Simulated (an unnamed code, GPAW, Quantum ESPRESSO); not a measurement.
# Bands by layer and vacuum level of monolayer Y2CI2, part 8 of 8

How far below the vacuum do the levels of monolayer Y2CI2 lie, and where along the normal do they sit? Spin–orbit coupling is left out of the bands unless a step names it.

unnamed code, Quantum ESPRESSO 7.5 and GPAW 26.7.0; DFT, LDA, plane-wave PAW, default files, scalar-relativistic (the session's first sound run).

So far. Step 2 (The crystal that the slab is cut from): At this lattice the functional leaves a pressure of -4.0 GPa, which narrows the bands against the functional's own equilibrium. Step 4 (Layer-resolved bands, DOS and potential): The largest force component on a free atom is 0.117 eV/Å. The relaxation held a dispersion term that this run leaves out, so the two needn't agree; the term doesn't enter the levels.

## Step 10: GPAW with atomic orbitals

This step: DFT, LDA, PAW datasets of GPAW, numerical atomic orbitals (LCAO), scalar-relativistic (GPAW 26.7.0).

An atomic-orbital basis pays off in large cells; this run shows what it costs in accuracy.

run.py reads:

```python
import json
import numpy as np
from ase import Atoms
from ase.parallel import paropen
from gpaw import GPAW, PW, FermiDirac, Mixer, MixerDif, setup_paths

atoms = Atoms(['I', 'Y', 'C', 'Y', 'I'],
              cell=[[3.749051, 0.0, 0.0], [-1.874526, 3.246774, -0.0], [0.0, -0.0, 21.929695]],
              scaled_positions=[[0.666667, 0.333333, 0.65513], [0.333333, 0.666667, 0.558712], [0.0, -0.0, 0.5], [0.666667, 0.333333, 0.441288], [0.333333, 0.666667, 0.34487]],
              pbc=(True, True, True))
params = dict(mode='lcao',
              xc='LDA',
              kpts={'size': (12, 12, 1), 'gamma': True},
              occupations=FermiDirac(0.02),
              nbands=-8,
              maxiter=200,
              txt='gs.txt',
              basis='dzp',
              h=0.2,
              mixer=Mixer(0.05, 8, 80))
atoms.calc = calc = GPAW(**params)
atoms.get_potential_energy()
ef = calc.get_fermi_level()
nk, ns = len(calc.get_ibz_k_points()), calc.get_number_of_spins()
out = dict(free=atoms.get_potential_energy(force_consistent=True), ef=ef, nel=calc.get_number_of_electrons(), cell=atoms.cell[:], frac=atoms.get_scaled_positions(wrap=False),
           eig=[[calc.get_eigenvalues(k, s) for k in range(nk)] for s in range(ns)], forces=atoms.get_forces(apply_constraint=False))
out['v'] = calc.get_electrostatic_potential().mean(axis=(0, 1))
out['site_potential'] = calc.get_atomic_electrostatic_potentials()
dos = calc.dos(shift_fermi_level=False)
e = ef + np.arange(-30, 12, 0.05)
out['e'], out['dos'] = e - ef, dos.raw_dos(e, width=0.12)
kpts = [[0.333333, 0.333333, 0.0], [0.316667, 0.316667, 0.0], [0.3, 0.3, 0.0], [0.283333, 0.283333, 0.0], ..., [0.35, 0.3, 0.0]]  # list cut here
bands = calc.fixed_density(kpts=kpts, symmetry='off', txt='bands.txt')
out['band_e'] = [[bands.get_eigenvalues(k, s) for k in range(len(kpts))] for s in range(ns)]
bands.write('bands.gpw', mode='all')
with paropen('out.json', 'w') as f:
    json.dump(out, f, default=lambda a: a.tolist())
```

Launch:

```bash
$ OMP_NUM_THREADS=1 mpirun -n 8 gpaw python run.py > run.log
```

Numbers of over 12 decimals in the logs are rounded to 6 here.

The program printed:

```text
__  _  _
 | _ |_)|_||  |
 |__||  | ||/\| - 26.7.0

units:  Angstrom and eV
cores:  8
OpenMP: True

Versions:

Paths:

Git-hashes:

OMP_NUM_THREADS: 1

Environment variables:
  GPAW_CPUPY:          False
  GPAW_DEBUG:          False
  GPAW_MPI_BACKEND:    cgpaw
  GPAW_MPI_OPTIONS:    None
  GPAW_NO_C_EXTENSION: False
  GPAW_NO_GPU_MPI:     False
  GPAW_TRACE:          False
  GPAW_USE_GPUS:       False

Input parameters:
  mode=LCAO(),
  basis={'default': 'dzp'},
  h=0.2,
  kpts=MonkhorstPack(size=(12, 12, 1), gamma=True),
  maxiter=200,
  mixer=Pulay(name='pulay', nmaxold=8, beta=0.05, weight=80, sigma=0.015, g_ss=None),
  nbands=-8,
  occupations=Occupations(name='fermi-dirac', width=0.02, fixmagmom=False),
  xc=XC(name='LDA')

            I

        Y

       C
            Y

        I

Atoms  # Å, Bohr magnetons
|   | symbol |         x |        y |         z |    initial magnetic moments |
|---|--------|-----------|----------|-----------|-----------------------------|
| 0 |      I |  1.874527 | 1.082257 | 14.366801 | ( 0.0000,  0.0000,  0.0000) |
| 1 |      Y | -0.000002 | 2.164517 | 12.252384 | ( 0.0000,  0.0000,  0.0000) |
| 2 |      C |  0.000000 | 0.000000 | 10.964847 | ( 0.0000,  0.0000,  0.0000) |
| 3 |      Y |  1.874527 | 1.082257 |  9.677311 | ( 0.0000,  0.0000,  0.0000) |
| 4 |      I | -0.000002 | 2.164517 |  7.562894 | ( 0.0000,  0.0000,  0.0000) |

Unit cell  # Å
| periodic |         x |         y |         z |   lengths |     angles |
|----------|-----------|-----------|-----------|-----------|------------|
|      yes |  3.749051 |  0.000000 |  0.000000 |  3.749051 |  90.000000 |
|      yes | -1.874526 |  3.246774 | -0.000000 |  3.749052 |  90.000000 |
|      yes |  0.000000 | -0.000000 | 21.929695 | 21.929695 | 120.000002 |

Number of symmetries: 2
Symmetry operations  # r_c * U_cc + t_c -> r_c
|   | kind |            matrix            |
|---|------|------------------------------|
| 0 |  E   |  1, 0, 0,  0, 1, 0,  0, 0, 1 |
| 1 |  i   | -1, 0, 0,  0,-1, 0,  0, 0,-1 |

BZ-sampling:
  Number of BZ points: 144
  Number of IBZ points: 74

  Monkhorst-Pack size: [12, 12, 1]
  Monkhorst-Pack shift: [0.041667, 0.041667, 0.0]

K-points  # in reciprocal-cell coordinates
|     |                                coordinates |     weight |
|-----|--------------------------------------------|------------|
|   0 | ( -0.00000000,  -0.00000000,   0.00000000) | 0.00694444 |
|   1 | ( -0.00000000,   0.08333333,   0.00000000) | 0.01388889 |
|   2 | ( -0.00000000,   0.16666667,   0.00000000) | 0.01388889 |
|   3 | ( -0.00000000,   0.25000000,   0.00000000) | 0.01388889 |
|   4 | ( -0.00000000,   0.33333333,   0.00000000) | 0.01388889 |
|   5 | ( -0.00000000,   0.41666667,   0.00000000) | 0.01388889 |
[...]
| ... |                                            |            |
[...]
basis functions: 97
Spin-components: 1 (collinear spins)
Bands:           28
Projectors:      27
Spin-degeneracy: 2
Datatype:        <class 'complex'>

  Storage: CPU
  Wave functions: 3_215_744 bytes (401_968 per core)

Parallelization:
  kpt:    8
  domain: 1
  band:   1

Density:
  Valence electrons: 40.0
  Components: 1
  Grid points: [ 16  16 108]
  Charge: 0.0  # |e|

Potential:
  Grid points: [ 16  16 108]

species:
  I:
    name:    Iodine
    Z:       53.0
    valence: 7
    core:    46
    charge:  0.0  # [|e|]
    file:    I.LDA.gz
    compensation charges:
      type: gauss
      rc: 0.37  # [Å]
      lmax: 2
    cutoffs:
      filter: 2.06  # [Å]
      core: 2.90  # [Å]
    projectors
    | kind |    occ | energy [eV] | rcut [Å] |
    |------|--------|-------------|----------|
    |   5s |  2.000 |     -17.626 |    1.164 |
    |   5p |  5.000 |      -7.241 |    1.164 |
    |    s |        |       9.585 |    1.164 |
    |    p |        |      19.970 |    1.164 |
[...]
l=1, rc=8.7031 Bohr: 5p-dz split-valence wave
        l=2, rc=5.2656 Bohr: 4d-dz split-valence wave
        l=1, rc=10.5938 Bohr: p-type Gaussian polarization
      Number of RI-basis functions 0

  C:
    name:    Carbon
    Z:       6.0
    valence: 4
    core:    2
    charge:  0.0  # [|e|]
    file:    C.LDA.gz
    compensation charges:
      type: gauss
      rc: 0.20  # [Å]
      lmax: 2
    cutoffs:
      filter: 1.14  # [Å]
      core: 1.14  # [Å]
    projectors
    | kind |    occ | energy [eV] | rcut [Å] |
    |------|--------|-------------|----------|
    |   2s |  2.000 |     -13.639 |    0.635 |
    |   2p |  2.000 |      -5.414 |    0.635 |
    |    s |        |      13.573 |    0.635 |
    |    p |        |      21.797 |    0.635 |
    |    d |        |       0.000 |    0.635 |

    LCAO basis set for C:
      Name: dzp
      File: C.dzp.basis.gz
      Number of radial functions: 5
      Number of spherical harmonics: 13
        l=0, rc=5.5469 Bohr: 2s-sz confined orbital
        l=1, rc=6.6719 Bohr: 2p-sz confined orbital
        l=0, rc=3.0312 Bohr: 2s-dz split-valence wave
        l=1, rc=3.7500 Bohr: 2p-dz split-valence wave
        l=2, rc=6.6719 Bohr: d-type Gaussian polarization
      Number of RI-basis functions 0

Reference energy: -571761.545841  # eV

eigensolver:
  <gpaw.new.lcao.eigensolver.LCAOEigensolver object at 0x5d29a89c8f50>
density mixing:
  Pulay-Mixer
  Linear mixing parameters: 0.05
  Old densities: 8
  Fourier metric: weight=80, sigma=0.015

occupation numbers:
  Fermi-Dirac:
    width: 0.0200  # eV

FastPoissonSolver using
    Stencil: 8*3+1=25 point O(h^6) finite-difference Laplacian
    FFT axes: [np.int64(0), np.int64(1), np.int64(2)]
    FST axes: []

xc functional:
  name: None
interpolation: tri-quintic # 5. degree polynomial

convergence criteria:
- Maximum [total energy] change in last 3 cyles: 0.0005 eV / valence electron
- Maximum integral of absolute [dens]ity change: 0.0001 electrons / valence electron
- Maximum integral of absolute [eigenst]ate change: 4e-08 eV^2 / valence electron
maximum number of iterations: 200

SCF iterations
|iter     |      energy | eigst |  dens |
|---------|-------------|-------|-------|
|iter:   1|  -31.845298 |      c|       |
|iter:   2|  -30.339111 |      c| -1.05 |
|iter:   3|  -29.023506 |      c| -1.15 |
|iter:   4|  -28.775822 |      c| -1.35 |
|iter:   5|  -28.717705 |      c| -1.49 |
|iter:   6|  -28.718487 |      c| -1.62 |
|iter:   7|  -28.682480 |      c| -1.75 |
|iter:   8|  -28.681197 |      c| -2.21 |
|iter:   9|  -28.679618c|      c| -2.36 |
|iter:  10|  -28.679686c|      c| -3.38 |
|iter:  11|  -28.679537c|      c| -3.28 |
|iter:  12|  -28.679537c|      c| -3.78 |
|iter:  13|  -28.679530c|      c| -3.96 |
|iter:  14|  -28.679530c|      c| -4.78c|

Converged in 14 steps
Energy contributions relative to reference atoms: (reference = -571761.545841)

Energy contributions:
  Kinetic:          46.867306
  Coulomb:         -43.142926
  Zero:              0.206940
  External:          0.000000
  Xc:              -32.610804
  Entropy:          -0.000094
  Spinorbit:         0.000000
  ----------------------------
  Free energy:     -28.679577
  Extrapolated:    -28.679530

dipole moment: (-3.734871, -6.468989, -0.000000)  # |e|*Ang

Fermi level: 0.362
Eigenvalues  # (at kpt = [-0.000, -0.000, 0.000])
| band index |      eig [eV] | occ [0-2] |
|------------|---------------|-----------|
|          0 |       -41.196 |     2.000 |
|        ... |               |           |
|         12 |        -3.155 |     2.000 |
|         13 |        -1.301 |     2.000 |
|         14 |        -1.300 |     2.000 |
|         15 |        -1.151 |     2.000 |
|         16 |        -0.498 |     2.000 |
[...]
|         25 |         4.650 |     0.000 |
|         26 |         4.651 |     0.000 |
|         27 |         4.731 |     0.000 |

Gap: 0.174 eV
Transition (v -> c):
  (s=0, k=0, n=19, [-0.00, -0.00, 0.00]) -> (s=0, k=73, n=20, [0.50, 0.50, 0.00])
Direct/indirect transitions are different
Direct gap: 0.665 eV
Transition at: (s=0, k=6, n=19, [-0.00, 0.50, 0.00])

Forces  # eV/Ang
|        x |        y |        z |
|----------|----------|----------|
|  0.00013 | -0.00008 |  0.22121 |  # I    0
|  0.00018 | -0.00010 |  0.04504 |  # Y    1
|  0.00000 |  0.00000 |  0.00000 |  # C    2
| -0.00018 |  0.00010 | -0.04504 |  # Y    3
| -0.00013 |  0.00008 | -0.22121 |  # I    4

```

This step gave:

* free energy: -28.68 eV
* Fermi energy: 0.3623 eV
* gap on the k-mesh: 0.1741 eV
* ionisation potential, upper face: 5.073 eV
* upper vacuum level less the lowest empty level (Kohn–Sham affinity): 4.899 eV
* ionisation potential, lower face: 5.073 eV

A(k,E), total over k along the path and E. Zero: valence-band maximum.

Ten even steps from '_' (0.0 eV⁻¹) to '@' (5.7 eV⁻¹), each cell a mean:
```
....++++--==++----++##@@@@@@##++====::::--++==========--....
::--::..::::::--====----------------==**++====--====--::::::
::..________..::::..____________..----::::..________..----::
++::____________..::--------==++==::..__________________::++
..--==--::::::::::--==++++++--..________________________::..
______::::::::::::..__________::::____________________::____
__________________________________::::____________..::______
________________________..____________::::::::..::..________
__________________..--++++++--::..________....::..__________
::::::----------========++++++==----------======++==--::::::
==----====++**##%%##**++==++****%%%%%%**==::........::----==
..::::....--++--::++++======++**--::::--++**####**==::::::..
....__..==--__..==..____________--::________......====......
++++%%%%==..--==__________________----::::--======++##@@++++
==++--..--%%%%++--::::::::::::::--==##**--::..________..++==
##++==++==..____::::::::::::::::::....--==..__________::++##
____..__________________________________..============--..__
______________________________________________....__________
____________________________________________________________
____________________________________________________________
____________________________________________________________
____________________________________________________________
```
Columns: k along the path (Å⁻¹) from 0 to 2.64; rows upwards: E (eV) from -7.62 to 4.55.

Peaks of A(k,E) at the labelled points: for each region the eleven nearest the zero at most, each over 6 % of that point's highest, and the highest may be left out; weight and spread sum the levels within three half widths or 0.3 eV, so near peaks share levels. Peaks of the spectral function, the first 40 of 78 rows:

```tsv
point	weight on	E (eV)	A (1/eV)	weight near the peak	rms spread of levels (eV)
K	total	-3.84	10.72	4	0.045
K	total	-2.82	6.529	2	0
K	total	-1.46	6.457	2	0
K	total	-0.68	3.318	1	0
K	total	2.44	3.563	1	0
K	total	2.86	6.573	2	0
K	total	3.98	3.3	1	0
K	top	-3.84	5.154	1.928	0.045
K	top	-2.82	3.089	0.952	0
K	top	-1.46	0.496	0.145	0
K	top	-0.68	0.397	0.117	0
K	top	2.44	1.163	0.342	0
K	top	2.86	1.277	0.379	0
K	top	3.98	1.277	0.392	0
K	middle	-3.82	0.422	0.143	0.041
K	middle	-2.82	0.351	0.097	0
K	middle	-1.46	5.465	1.709	0
K	middle	-0.68	2.525	0.765	0
K	middle	2.44	1.237	0.317	0
K	middle	2.86	4.019	1.243	0
K	middle	3.98	0.746	0.216	0
Γ	total	-4.26	3.252	1	0
Γ	total	-3.44	3.274	1	0
Γ	total	-1.58	7.514	3	0.071
Γ	total	-0.78	6.663	2	0
Γ	total	0	6.533	2	0
Γ	total	2.22	6.752	2	0
Γ	total	2.52	3.897	1	0
Γ	total	3.78	3.584	1	0
Γ	total	4.38	11.4	4	0.039
Γ	top	-4.26	1.282	0.394	0
Γ	top	-3.44	1.503	0.462	0
Γ	top	-1.58	1.875	0.741	0.071
Γ	top	-0.78	3.168	0.969	0
Γ	top	0	2.238	0.682	0
Γ	top	2.22	1.535	0.445	0
Γ	top	2.52	1.148	0.309	0
Γ	top	3.78	1.008	0.281	0
Γ	top	4.38	3.278	1.159	0.04
Γ	middle	-4.26	0.688	0.212	0
```

The planar mean, electrostatic potential oscillates, so the rows of the table below give means over windows of 1.93 Å about each position, cut where the curve ends. Its maxima inside the range that stand out by 2 % of the span (Å: eV): 8.6: -1.64, 10.6: -3.82, 11.4: -3.82, 13.3: -1.64. Its minima: 7.6: -18.2, 9.6: -15.1, 11.0: -6.89, 12.3: -15.1, 14.3: -18.2.

From the valence-band maximum. Table of planar mean, electrostatic potential by z; means over each step:

z (Å), planar mean, electrostatic potential (eV) and a bar from the least value:
```
     0.96        5.1 ##############################
     2.90        5.1 ##############################
     4.83        5.0 ##############################
     6.76       -3.9 ##########
     8.69       -7.4 ###
    10.62       -7.0 ###
    12.55       -8.1 #
    14.48       -8.5 
    16.41        4.7 #############################
    18.34        5.1 ##############################
    20.27        5.1 ##############################
```

The DOS has structure finer than the step of the table below, so its rows give means over 0.5 eV, whole bins alone (the curve runs from -23.2 to 3.98 eV). Peaks (eV: height): -21.42: 25.1, -12.52: 7.40, -7.92: 5.11, -2.92: 6.12, -1.62: 7.30.

Table of DOS by E, zero at the valence-band maximum; means over each step:

E (eV), DOS (states/eV/cell) and a bar:
```
    -22.5        0.0 
    -22.0        6.5 ###########
    -21.5       17.0 ##############################
    -21.0        0.5 #
    -20.5        0.0 
    -20.0        0.0 
    -19.5        0.0 
    -19.0        0.0 
    -18.5        0.0 
    -18.0        0.0 
    -17.5        0.0 
    -17.0        0.0 
    -16.5        0.0 
    -16.0        0.0 
    -15.5        0.0 
    -15.0        0.0 
    -14.5        0.0 
    -14.0        0.0 
    -13.5        0.4 #
    -13.0        2.7 #####
    -12.5        4.7 ########
    -12.0        0.1 
    -11.5        0.0 
    -11.0        0.0 
    -10.5        0.0 
    -10.0        0.0 
     -9.5        0.0 
     -9.0        0.0 
     -8.5        0.5 #
     -8.0        3.2 ######
     -7.5        0.2 
     -7.0        0.0 
     -6.5        0.0 
     -6.0        0.0 
     -5.5        0.0 
     -5.0        0.2 
     -4.5        2.5 ####
     -4.0        3.0 #####
     -3.5        4.4 ########
     -3.0        5.3 #########
     -2.5        2.1 ####
     -2.0        3.3 ######
     -1.5        6.1 ###########
     -1.0        6.3 ###########
     -0.5        2.6 #####
      0.0        0.4 #
      0.5        0.8 #
      1.0        1.2 ##
      1.5        1.1 ##
      2.0        1.1 ##
      2.5        2.0 ###
      3.0        1.6 ###
      3.5        2.2 ####
```

Levels are drawn here with a half width of 0.1 eV, so heights of A(k,E) don't compare between steps with other widths.

## Step 11: Cross-check between programs

Each program ran the same cell and functional with its own potentials and basis. Levels are from each run's zero of energy. The LCAO run uses a double-zeta polarised basis, which isn't converged: its levels can miss those of plane waves by tenths of an eV or more, filled ones included.

```tsv
quantity	unnamed code	QE	GPAW LCAO
ionisation potential, upper face (eV)	5.11	5.11	5.07
level at K (eV)	-2.77	-2.77	-2.81
level at K (eV)	-1.41	-1.42	-1.46
level at K (eV)	-0.65	-0.66	-0.67
level at K (eV)	2.41	2.41	2.44
level at Γ (eV)	-1.53	-1.54	-1.58
level at Γ (eV)	-1.42	-1.42	-1.43
level at Γ (eV)	-0.76	-0.76	-0.78
level at Γ (eV)	0.00	0.00	0.00
level at M (eV)	-1.71	-1.71	-1.71
level at M (eV)	-0.75	-0.75	-0.78
level at M (eV)	-0.47	-0.47	-0.49
level at M (eV)	0.20	0.20	0.17
```

## Step 12: What came out

```yaml
ionisation_potential: 5.11 eV
electron_affinity_kohn_sham: 4.90 eV
```

**Reading.** The valence top of monolayer Y2CI2 lies 5.11 eV below the vacuum and the lowest empty level 4.90 eV. The gap on the path is indirect, from Γ to M. At 21.2 eV the valence spectrum has its highest listed peaks within 10.8 eV at 1.1 eV (mixed, Y 4d leading) and 3.1 eV (I 5p). At 1486.7 eV the valence spectrum has its highest listed peaks within 13 eV at 1.6 eV (I 5p), 3.1 eV (I 5p) and 12.6 eV (I 5s), and the deeper Y 4p line at 21.5 eV is higher still (without the spin–orbit splitting that a measurement shows). The shell named is the one with most of the intensity, cross sections included, not always the one with most states there. In the main run, from 1486.7 eV towards hard X-rays the I 5s share grows by 10 points, as its cross section falls more slowly with photon energy than those of the shells it gains on. The plane-wave programs agree on the ionisation potential, upper face to 0.01 eV. Over the 12 levels in this table, those of QE differ from the unnamed code's by 0.002 eV on average and 0.004 eV at most, matching each to the nearest level within 0.3 eV. Over the 12 levels in this table, those of GPAW LCAO differ from the unnamed code's by 0.025 eV on average and 0.052 eV at most, matching each to the nearest level within 0.3 eV. The structure comes from a computed Materials Project entry, not from a measurement. Spin–orbit coupling is left out, which matters for the heavy atoms here. The affinity uses the Kohn–Sham gap, which is too small, so the true affinity is lower and the true ionisation potential usually higher.

[Logs are printed without paths, hosts, clocks, repeated set-up lines and the standing remarks that a program may print on its own settings, such as how far it seeks lower states.]

[Hosts, paths, dates, database ids (printed as entryN), source tags and the programs' standing remarks are cut or masked in the printed files.]

[Maps of the electrostatic potential energy from the unnamed code leave out the sawtooth potential of an applied field or a dipole correction, so their vacuum need not be flat; work functions include it.]
